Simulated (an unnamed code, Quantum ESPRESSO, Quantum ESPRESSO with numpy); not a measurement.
## Quantum ESPRESSO and the unnamed code on the carriers of NaHO

Aim: do two plane-wave programs agree on the gap, masses and deformation potentials of NaHO?

Main program and level: Quantum ESPRESSO 7.5 and the unnamed code; DFT PBEsol, scalar-relativistic, plane waves, GBRV ultrasoft pseudopotentials, in the first sound run; inputs show where later runs differ.

Report form: the programs' logs are mostly left out.

## 1. Starting point

Symmetry: R3m, No. 160, trigonal system. Conventional cell: a = 3.757 Å, b = 3.757 Å, c = 7.393 Å, α = 90.00°, β = 90.00°, γ = 120.00°. Nearest to Na lie 3 H at 2.23 Å and 6 O at 2.38 to 2.63 Å. H has 1 O at 0.98 Å and 3 Na at 2.23 Å nearest. O has 4 H at 0.98 to 2.63 Å and 6 Na at 2.38 to 2.63 Å nearest. Farther neighbours and most contacts between anions are not listed.

As a file:

```cif
data_structure
_symmetry_space_group_name_H-M 'P 1'
_symmetry_Int_Tables_number 1
_cell_length_a 3.2830
_cell_length_b 3.2830
_cell_length_c 3.2830
_cell_angle_alpha 69.810
_cell_angle_beta 69.810
_cell_angle_gamma 69.810
_cell_volume 30.13
loop_
_atom_site_label
_atom_site_type_symbol
_atom_site_fract_x
_atom_site_fract_y
_atom_site_fract_z
_atom_site_occupancy
Na1 Na 0.01709 0.01709 0.01709 1
H2 H 0.61455 0.61455 0.61455 1
O3 O 0.48157 0.48157 0.48157 1
```

## 2. Ground state, Quantum ESPRESSO

The self-consistent density of the unstrained cell, on which its band runs build.

scf.in

```
&CONTROL
  calculation = 'scf'
  prefix      = 'x'
  outdir      = './tmp'
  pseudo_dir  = './pseudo'
  tprnfor     = .true.
  tstress     = .true.
/
&SYSTEM
  ibrav       = 0
  nat         = 3
  ntyp        = 3
  ecutwfc     = 45.0
  ecutrho     = 270.0
  occupations = 'fixed'
  nbnd        = 10
/
&ELECTRONS
  conv_thr         = 1.0d-12
  mixing_beta      = 0.7
  electron_maxstep = 100
/
ATOMIC_SPECIES
 Na     22.9898  Na.upf
 H       1.0080  H.upf
 O      15.9990  O.upf
CELL_PARAMETERS angstrom
     1.878585722    1.084601972    2.464247076
    -1.878585722    1.084601972    2.464247076
     0.000000000   -2.169203944    2.464247076
ATOMIC_POSITIONS crystal
 Na     0.017085973   0.017085973   0.017085973
 H      0.614552942   0.614552942   0.614552942
 O      0.481566085   0.481566085   0.481566085
K_POINTS automatic
 9 9 9 0 0 0
```

Started as:

```
OMP_NUM_THREADS=1 mpirun -n 4 pw.x -nk 4 -in scf.in > scf.out
```

Hardware: 4 MPI ranks of Arm Neoverse V2, shared host.

This step gave:

- free energy: -1750.7616 eV
- energy per atom: -583.5872 eV
- volume per atom: 10.04 Å³
- pressure: 0.03767 GPa
- gap on the ground-state mesh: 3.357 eV

At this level the gap is 3.36 eV on the k-mesh of the self-consistent run, which can miss the band edges.

## 3. Bands over the whole zone, Quantum ESPRESSO

A mesh of 12×12×12 points at fixed density shows where the extrema lie and feeds the interpolation.

nscf.in, as its differences from scf.in of step 2:

```diff
@@ -1,3 +1,4 @@
 &CONTROL
-  calculation = 'scf'
+  verbosity = 'high'
+  calculation = 'nscf'
   prefix      = 'x'
@@ -5,6 +6,5 @@
   pseudo_dir  = './pseudo'
-  tprnfor     = .true.
-  tstress     = .true.
 /
 &SYSTEM
+  nbnd = 17
   ibrav       = 0
@@ -15,5 +15,6 @@
   occupations = 'fixed'
-  nbnd        = 10
 /
 &ELECTRONS
+  diago_full_acc = .true.
+  diago_thr_init = 1.0d-9
   conv_thr         = 1.0d-12
@@ -35,2 +36,2 @@
 K_POINTS automatic
- 9 9 9 0 0 0
+ 12 12 12 0 0 0
```

Started as:

```
OMP_NUM_THREADS=1 mpirun -n 4 pw.x -nk 4 -in nscf.in > nscf.out
```

Numbers from this step:

- gap on the band mesh: 3.357 eV

## 4. Effective masses, Quantum ESPRESSO

Central differences along 13 directions give the curvature at each extremum. Two step lengths are used, which the caption names.

bands.in, as its differences from nscf.in of step 3:

```diff
@@ -2,3 +2,3 @@
   verbosity = 'high'
-  calculation = 'nscf'
+  calculation = 'bands'
   prefix      = 'x'
@@ -35,3 +35,12 @@
  O      0.481566085   0.481566085   0.481566085
-K_POINTS automatic
- 12 12 12 0 0 0
+K_POINTS crystal
+ 106
+   0.000000000  0.000000000  0.000000000 1
+   0.002391890 -0.002391890  0.000000000 1
+   0.001380958  0.001380958 -0.002761916 1
+   0.003137577  0.003137577  0.003137577 1
+   0.002667806 -0.000714837 -0.001952970 1
+   0.000714837 -0.002667806  0.001952970 1
+   0.003909923  0.000527280  0.002218602 1
+  -0.000527280 -0.003909923 -0.002218602 1
+      [... 98 more points cut here ...]
```

Started as:

```
OMP_NUM_THREADS=1 mpirun -n 4 pw.x -nk 4 -in bands.in > bands.out
```

This step gave:

| Property | Result |
| --- | --- |
| gap | 3.357 eV |
| least direct gap at the extrema | 3.357 eV |

Principal masses from central differences at 0.008 and 0.03 1/Å; none where several bands meet, where no mass tensor could be fitted or where the gap at the point is too small for a parabola; 0.04 and 0.08 1/Å away from Γ, extrapolated to zero step, since the plane-wave count jumps with k. Band extrema:

```
      band  point  k1  k2  k3  valleys in the zone  degeneracy  E - E_VBM (eV)  direct gap there (eV)  m1 (m_e)  m2 (m_e)  m3 (m_e)  DOS mass of one valley (m_e)  conductivity mass (m_e)  non-parabolicity (1/eV)
conduction      Γ   0   0   0                    1           1           3.357                  3.357     0.407     0.407     0.476                         0.429                    0.428                        -
   valence      Γ   0   0   0                    1           2               0                  3.357         -         -         -                             -                        -                        -
```

Cartesian directions of the cell. Directional masses, by row:

```
      band  point  branch from the edge  offset from the edge (eV)  m along 100 (m_e)  m along 010 (m_e)  m along 001 (m_e)  m along 110 (m_e)  m along 101 (m_e)  m along 011 (m_e)  m along 111 (m_e)
conduction      Γ                     1                          0              0.407              0.407              0.476              0.407              0.439              0.439              0.428
   valence      Γ                     1                          0               5.79                5.7               3.71                5.8               5.34               2.58               12.2
   valence      Γ                     2                          0              0.558              0.558               3.71              0.558              0.942               1.17              0.713
```

The refined gap is 3.357 eV, within a few meV of the value on the ground-state mesh.

## 5. Transport from the interpolated bands, Quantum ESPRESSO

Boltzmann transport with one relaxation time: doping only moves the chemical potential, and τ drops out of the Seebeck and Hall coefficients.

This step: DFT PBEsol, scalar-relativistic, plane waves, GBRV ultrasoft pseudopotentials (Quantum ESPRESSO with numpy post-processing).

This step gave:

```
hole density-of-states mass at 300 K     : 7.94 m_e, all valleys
electron density-of-states mass at 300 K : 0.435 m_e, all valleys; rough where light
gap used                                 : 3.357 eV
```

Mean of the diagonal. Seebeck coefficient against n-type doping:

```
n-type doping (cm^-3)  300 K (μV/K)  600 K (μV/K)  900 K (μV/K)
               1.0e17          -583          -674          -728
               1.0e18          -385          -476          -530
               3.0e18          -293          -382          -436
               1.0e19          -196          -281          -334
               3.0e19             -          -194          -243
               1.0e20             -          -112          -153
               3.0e20         -31.9         -60.3         -87.8
               1.0e21         -11.8         -29.3         -43.9
```

Mean of the diagonal. The Seebeck coefficient by p-type doping:

```
p-type doping (cm^-3)  300 K (μV/K)  600 K (μV/K)  900 K (μV/K)
               1.0e17           962          1051          1094
               1.0e18           763           853           895
               3.0e18           669           758           800
               1.0e19           565           654           697
               3.0e19           471           560           602
               1.0e20           368           456           498
               3.0e20           277           362           404
               1.0e21           184           262           301
```

Settings: bands on 12×12×12 points, 1105 star functions (5 a point), sums on 63×63×63; no shift of the gap.

## 6. Deformation potentials, Quantum ESPRESSO

Levels of different cells share no zero. Differences between bands need none; single edges are taken against the potential at the nuclei and a deep semicore band.

This step gave:

```
modulus for uniform scaling (Voigt)     : 33.5 GPa
conduction volume potential             : -1.844 eV, from the deepest semicore band
valence volume potential                : 1.625 eV, from the deepest semicore band
longitudinal constants                  : 37.4, 37.4, 50.3 GPa, along x, y and z of the run's Cartesian frame, ions relaxed
effective acoustic potentials           : 1.82, 1.74 eV, electrons and holes, as the scattering model takes them: the volume part, with a shear part where a uniaxial potential or b and d were obtained; below cubic symmetry the r.m.s. over the strain directions that were run, each counted once
bulk modulus                            : 32.2 GPa
volume deformation potential of the gap : -3.469 eV, dE_gap/dlnV
pressure coefficient of the gap         : 102.9 meV/GPa
```

Central differences at +-0.01; hydro per unit volume strain; mean over a degenerate set; potential at the nuclei: smooth potential under a Gaussian of 0.2 Å, mean over atoms; neither reference gives absolute potentials. Deformation, by row:

```
strain        band  point  kx (Å⁻¹)  ky (Å⁻¹)  kz (Å⁻¹)  dE/d(strain), from the electrostatic potential at the nuclei (eV)  the same from the deepest semicore band (eV)  lowest branch less the mean (eV)  highest branch less the mean (eV)
 hydro  conduction      Γ         0         0         0                                                             -3.462                                        -1.844                                 -                                  -
 hydro     valence      Γ         0         0         0                                                              0.007                                         1.625                                 0                                  0
    xx  conduction      Γ         0         0         0                                                             -3.832                                        -1.629                                 -                                  -
    xx     valence      Γ         0         0         0                                                              0.035                                         2.238                            -0.737                              0.737
    zz  conduction      Γ         0         0         0                                                             -2.542                                        -1.999                                 -                                  -
    zz     valence      Γ         0         0         0                                                              0.181                                         0.724                                 0                                  0
```

One per cent more volume, by uniform scaling, moves the gap of 3.36 eV by -35 meV.

## 7. Zone-centre phonons and dielectric response, Quantum ESPRESSO

The response to fields and displacements at Γ gives ε∞, the Born charges and the optical modes.

This step: DFT PBEsol, scalar-relativistic, plane waves, GBRV ultrasoft pseudopotentials (Quantum ESPRESSO 7.5).

ph.in

```
phonons
&INPUTPH
  prefix = 'x'
  outdir = './tmp'
  fildyn = 'g.dyn'
  tr2_ph = 1.0d-16
  epsil  = .true.
/
0.000000000 0.000000000 0.000000000
```

scf.in is that of step 2.

Started as:

```
OMP_NUM_THREADS=1 mpirun -n 4 ph.x -nk 4 -in ph.in > ph.out
```

ε∞:

```
2.56 0.00 0.00
0.00 2.56 0.00
0.00 0.00 2.40
```

Born charge (rows field, columns displacement), before the sum rule (e), principal values of the symmetric part by kind of site:

```
atom  atoms with these values    low  middle   high   mean
 Na1                        1   1.01    1.02   1.02   1.02
  H2                        1   0.14    0.36   0.36   0.29
  O3                        1  -1.38   -1.38  -1.15  -1.30
```

In full for Na1:

```
1.02 0.00 0.00
0.00 1.02 0.00
0.00 0.00 1.01
```

Normalised displacements of the dynamical-matrix file; no sum rule. The modes at Γ (shares of kinetic energy by element, %):

```
mode  frequency (cm⁻¹)     symmetry  Na %  H %  O %
   1              -4.3  A_1 L_1 I+R    58    3   40
   2              -3.2    E L_3 I+R    57    3   40
   3              -3.2    E L_3 I+R    57    3   40
   4             142.7  A_1 L_1 I+R    42    3   54
   5             218.9    E L_3 I+R    39    1   60
   6             218.9    E L_3 I+R    39    1   60
   7             713.7    E L_3 I+R     3   97    0
   8             713.7    E L_3 I+R     3   97    0
   9            3737.2  A_1 L_1 I+R     0   94    6
```

Displacements in mode 4 (142.7 cm⁻¹), the largest set to 1:
```
Na1  0.00  0.00  0.74
H2   0.00  0.00 -1.00
O3   0.00  0.00 -1.00
```

Displacements in mode 5 (218.9 cm⁻¹), the largest set to 1:
```
Na1 -0.68  0.00  0.00
H2  -0.46  0.00  0.00
O3   1.00  0.00  0.00
```

The principal values of the ε∞ are 2.40, 2.56 and 2.56. Mean Born charge (rows field, columns displacement), before the sum rule: Na1 1.02, H2 0.29, O3 -1.30 e.

## 8. Modes, infrared intensities and the static constant, Quantum ESPRESSO

The dynamical matrix is diagonalised with the sum rule, and the modes' dipoles give the ionic part of the static constant.

dynmat.in

```
&INPUT
  fildyn = 'g.dyn'
  asr    = 'simple'
  fileig = 'dynmat.eig'
  lperm  = .true.
/
```

Started as:

```
dynmat.x -in dynmat.in > dynmat.out
```

Unit eigenvectors of the mass-weighted matrix after the sum rule; no LO-TO term. The modes at Γ (shares of kinetic energy by element, %):

```
mode  frequency (cm⁻¹)     symmetry  Na %  H %  O %
   1               0.0  A_1 L_1 I+R    57    3   40
   2               0.0    E L_3 I+R    57    3   40
   3               0.0    E L_3 I+R    57    3   40
   4             142.8  A_1 L_1 I+R    43    3   54
   5             218.9    E L_3 I+R    39    1   60
   6             218.9    E L_3 I+R    39    1   60
   7             714.0    E L_3 I+R     3   97    0
   8             714.0    E L_3 I+R     3   97    0
   9            3737.2  A_1 L_1 I+R     0   94    6
```

Each mode apart, no LO-TO term. Infrared lines, with heights relative to the strongest:

```
position (cm⁻¹)  lines merged        label  IR intensity, relative
            143             1  A_1 L_1 I+R                      28
            219             2    E L_3 I+R                     100
            714             2    E L_3 I+R                      57
           3737             1  A_1 L_1 I+R                      11
```

ε₀ (ions relaxed, fixed cell):

```
 9.28  0.00  0.00
 0.00  9.28  0.00
 0.00  0.00 10.75
```

The highest mode in this list at Γ, 3737.2 cm⁻¹, is mostly motion of H (94 % of the kinetic energy). The strongest infrared line lies at 219 cm⁻¹ (E L_3 I+R), followed by 714 (E L_3 I+R) and 143 (A_1 L_1 I+R).

## 9. Bands over the whole zone, the unnamed code

This step: DFT PBEsol, scalar-relativistic, plane waves, PAW (unnamed code).

input.yaml

```yaml
crystal:
  lattice:
    - [1.8785857217, 1.0846019721, 2.464247076]
    - [-1.8785857217, 1.0846019721, 2.464247076]
    - [0.0, -2.1692039443, 2.464247076]
  atoms:
    - { symbol: Na, position: [0.0188133632, 0.0188133632, 0.0188133632] }
    - { symbol: H, position: [0.6130442158, 0.6130442158, 0.6130442158] }
    - { symbol: O, position: [0.481347421, 0.481347421, 0.481347421] }
kpoints:
  mp_grid: { grid: [9, 9, 9] }
  band_path:
    path:
      - [[0.0, 0.0, 0.0], [0.5, 0.5, 0.5], [0.70418732, 0.29581268, 0.5]]
      - [[0.5, -0.29581268, 0.29581268], [0.5, 0.0, 0.0], [0.0, 0.0, 0.0], [0.39790634, -0.39790634, 0.0]]
      - [[0.60209366, 0.0, 0.39790634], [0.5, 0.0, 0.5], [0.0, 0.0, 0.0]]
    npoints: 8
hamiltonian:
  xc: pbesol
scf:
  occupations: { method: gaussian, width: 0.01 }
  n_extra_bands: 9
output:
  eigenvalues: true
  boltztrap: { nscf_kmesh: [12, 12, 12] }
checkpoint:
  read: start.run
  write: ck
  compress: false
  write_wavefunctions: false
  write_every: 100000
```

Started as:

```
dft run input.yaml --threads 4 --pin off --max-ram 9216MiB --backend cpu --events-out ev --progress --plain --runs-dir out
```

It took 2 s on 4 threads; peak memory 0.31 GiB; 7.3 s of CPU time.

Numbers from this step:

```
free energy                         : -2053.7010 eV
energy per atom                     : -684.5670 eV
gap on the ground-state mesh        : 3.382 eV
direct gap on the ground-state mesh : 3.382 eV
```

The electronic bands at the labelled points (eV, zero at the Fermi level of the run; v1 is the highest filled band, c1 the lowest empty one):

```
     point     v3     v2     v1    c1
         Γ  -4.96  -1.69  -1.69  1.69
   halfway  -6.08  -2.01  -2.01  4.08
         T  -6.93  -2.29  -2.29  5.53
   halfway  -6.77  -2.46  -2.34  6.00
        H2  -6.38  -2.65  -2.52  6.64
jump to H0  -6.38  -2.65  -2.52  6.64
   halfway  -5.93  -2.90  -2.30  5.81
         L  -5.87  -3.04  -1.79  4.79
   halfway  -5.38  -2.60  -1.74  3.34
         Γ  -4.96  -1.69  -1.69  1.69
   halfway  -5.41  -2.96  -1.94  4.11
        S0  -6.14  -2.80  -2.30  6.29
jump to S2  -6.14  -2.80  -2.30  6.29
   halfway  -6.23  -2.61  -2.34  6.37
         F  -6.26  -2.53  -2.36  6.38
   halfway  -5.71  -2.26  -2.14  4.11
         Γ  -4.96  -1.69  -1.69  1.69
```

On this path the gap is direct, 3.38 eV, with the valence top at Γ and the conduction bottom at Γ.

## 10. Effective masses, the unnamed code

input.yaml, the sections that differ from step 9:

```yaml
kpoints:
  mp_grid: { grid: [9, 9, 9] }
output:
  eigenvalues: true
  eigenstates:
    kpoints:
      - [0.0, 0.0, 0.0]
      - [0.00239189, -0.00239189, 0.0]
      - [0.001380958, 0.001380958, -0.002761916]
      - [0.003137577, 0.003137577, 0.003137577]
      - [0.002667806, -0.000714837, -0.00195297]
      - [0.000714837, -0.002667806, 0.00195297]
      - [0.003909923, 0.00052728, 0.002218602]
      - [-0.00052728, -0.003909923, -0.002218602]
      [... 98 more points cut here ...]
# crystal, hamiltonian, scf, checkpoint: as in step 9
```

Elapsed: 1.4 s, on 4 threads; peak memory 0.31 GiB.

This step gave:

```yaml
gap: 3.382 eV
least_direct_gap_at_the_extrema: 3.382 eV
```

Principal masses from central differences at 0.008 and 0.03 1/Å; none where several bands meet, where no mass tensor could be fitted or where the gap at the point is too small for a parabola. Band extrema:

```
      band  point  k1  k2  k3  valleys in the zone  degeneracy  E - E_VBM (eV)  direct gap there (eV)  m1 (m_e)  m2 (m_e)  m3 (m_e)  DOS mass of one valley (m_e)  conductivity mass (m_e)  non-parabolicity (1/eV)
conduction      Γ   0   0   0                    1           1           3.382                  3.382     0.408     0.408     0.481                         0.431                     0.43                        -
   valence      Γ   0   0   0                    1           2               0                  3.382         -         -         -                             -                        -                        -
```

Cartesian directions of the cell. Directional masses, by row:

```
      band  point  branch from the edge  offset from the edge (eV)  m along 100 (m_e)  m along 010 (m_e)  m along 001 (m_e)  m along 110 (m_e)  m along 101 (m_e)  m along 011 (m_e)  m along 111 (m_e)
conduction      Γ                     1                          0              0.408              0.408              0.481              0.408              0.442              0.442               0.43
   valence      Γ                     1                          0               5.89                5.9               3.76                5.9               5.46               2.58               12.8
   valence      Γ                     2                          0              0.563              0.563               3.76              0.563               0.95               1.18              0.719
```

The refined gap is 3.382 eV, within a few meV of the value on the ground-state mesh.

[end of part 1 of 2]

[Launcher and loader lines and one remark on files are left out of these logs.]

[Logs are printed without paths, hosts, clocks, repeated set-up lines and the standing remarks that a program may print on its own settings, such as how far it seeks lower states.]

[Hosts, paths, dates, database ids (printed as entryN), source tags and the programs' standing remarks are cut or masked in the printed files.]
